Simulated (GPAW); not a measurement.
Consider CaH2O2 (P3m1).

```xyz
5
Lattice="3.8691 0.0000 0.0000 -1.9346 3.3508 0.0000 0.0000 0.0000 4.6230" Properties=species:S:1:pos:R:3 pbc="T T T"
Ca    0.0000    0.0000    4.5075
O     1.9346    1.1169    0.9611
O     0.0000    2.2338    3.6752
H     1.9346    1.1169    1.9376
H     0.0000    2.2338    0.0362
```

Absorber: atom 2, with 1 H at 0.98 Å and 3 Ca at 2.48 Å (distorted tetrahedral, site symmetry 3m). Method: GPAW, LDA, full core hole (charged cell), 30-atom cell with 6.7 Å between holes, 4×4×3 k points, dipole transitions, Gaussian full width 0.9 eV up to 4 eV, rising linearly to 3.5 eV at 25 eV.

Question: Predict the near-edge structure at the O K edge.

Main maxima up to 24 eV above the zero (height): 0.9 eV (1.21), 2.2 eV (1.92), 4.8 eV (2.12), 10.6 eV (1.04) and 17.7 eV (0.97). A K edge sees empty p states on the absorber. The total-energy difference plus the lowest empty eigenvalue puts the zero at 535.46 eV. One term is added: -8.83 eV, since the hole is spin-paired here and a spin-polarised one costs that much less in the free atom (computed apart). The photon energy is then 526.63 eV. The functional and the charged cell's background leave an error in such absolute values: in the free atom LDA prices this hole 4.1 eV below PBE (computed apart), and PBE is itself good to a few eV.

The O K spectrum (energy from the lowest empty level; intensity scaled to a mean of 1 over the first 20 eV; polarised curves are means over the symmetry-equivalent atoms):

```tsv
E (eV)	isotropic	ε ⊥ c	ε ∥ c
-2.0	0.00	0.00	0.00
-1.0	0.00	0.00	0.00
0.0	0.24	0.02	0.70
1.0	1.18	0.14	3.26
2.0	1.84	1.72	2.10
3.0	1.24	0.85	2.02
4.0	1.55	0.87	2.91
5.0	2.08	2.14	1.96
6.0	1.14	0.82	1.79
7.0	0.69	0.45	1.18
8.0	0.72	0.56	1.06
9.0	0.79	0.59	1.20
10.0	0.97	0.83	1.24
11.0	1.00	0.94	1.13
12.0	0.74	0.71	0.81
13.0	0.55	0.57	0.50
14.0	0.54	0.60	0.41
15.0	0.70	0.75	0.59
16.0	0.87	0.87	0.86
17.0	0.95	0.88	1.08
18.0	0.96	0.86	1.16
19.0	0.88	0.79	1.04
20.0	0.77	0.73	0.85
21.0	0.74	0.75	0.73
22.0	0.73	0.77	0.65
23.0	0.67	0.71	0.58
24.0	0.61	0.64	0.54
25.0	0.61	0.65	0.54
26.0	0.67	0.71	0.59
27.0	0.73	0.78	0.61
28.0	0.76	0.85	0.59
29.0	0.78	0.88	0.57
30.0	0.76	0.84	0.61
31.0	0.74	0.73	0.74
```

The crystal has 2 inequivalent O sites and not all are shown here, while a measurement adds them all. The mesh is coarse (0.27 Å⁻¹ between points), so small maxima may be mesh ripples. Lifetime broadening is put in by hand, and intensities beyond about 20 eV depend on it and on the partial waves; weight that the partial waves miss at high energy is lost. The structure is a computed Materials Project entry and may be a hypothetical form.

Wall times of the underlying runs (GPAW, LDA, CaH2O2, cutoff 500 eV), all on 4 MPI ranks of Arm Neoverse V2, shared host:

| run | atoms | k-mesh | spectrum's k-mesh | empty bands | core hole | wall time |
| --- | --- | --- | --- | --- | --- | --- |
| SCF | 5 | 7×7×6 | – | – | – | 11 s |
| core-level spectrum | 30 | 3×3×2 | 4×4×3 | 216 | FCH | 13 min |

[Banner, clock and machine lines of the logs are left out without a mark of their own.]

[Logs are printed without paths, hosts, clocks, repeated set-up lines and the standing remarks that a program may print on its own settings, such as how far it seeks lower states.]

[Hosts, paths, dates, database ids (printed as entryN), source tags and the programs' standing remarks are cut or masked in the printed files.]

[Lists of maxima count a maximum above −3 eV only where it reaches 4 % of the highest in the window and stands out from its surroundings by 2 % of it (1.5 % where it reaches 55 %); shoulders and weaker maxima are passed over, and of the rest the first, up to two pre-edge ones and the few strongest are named.]
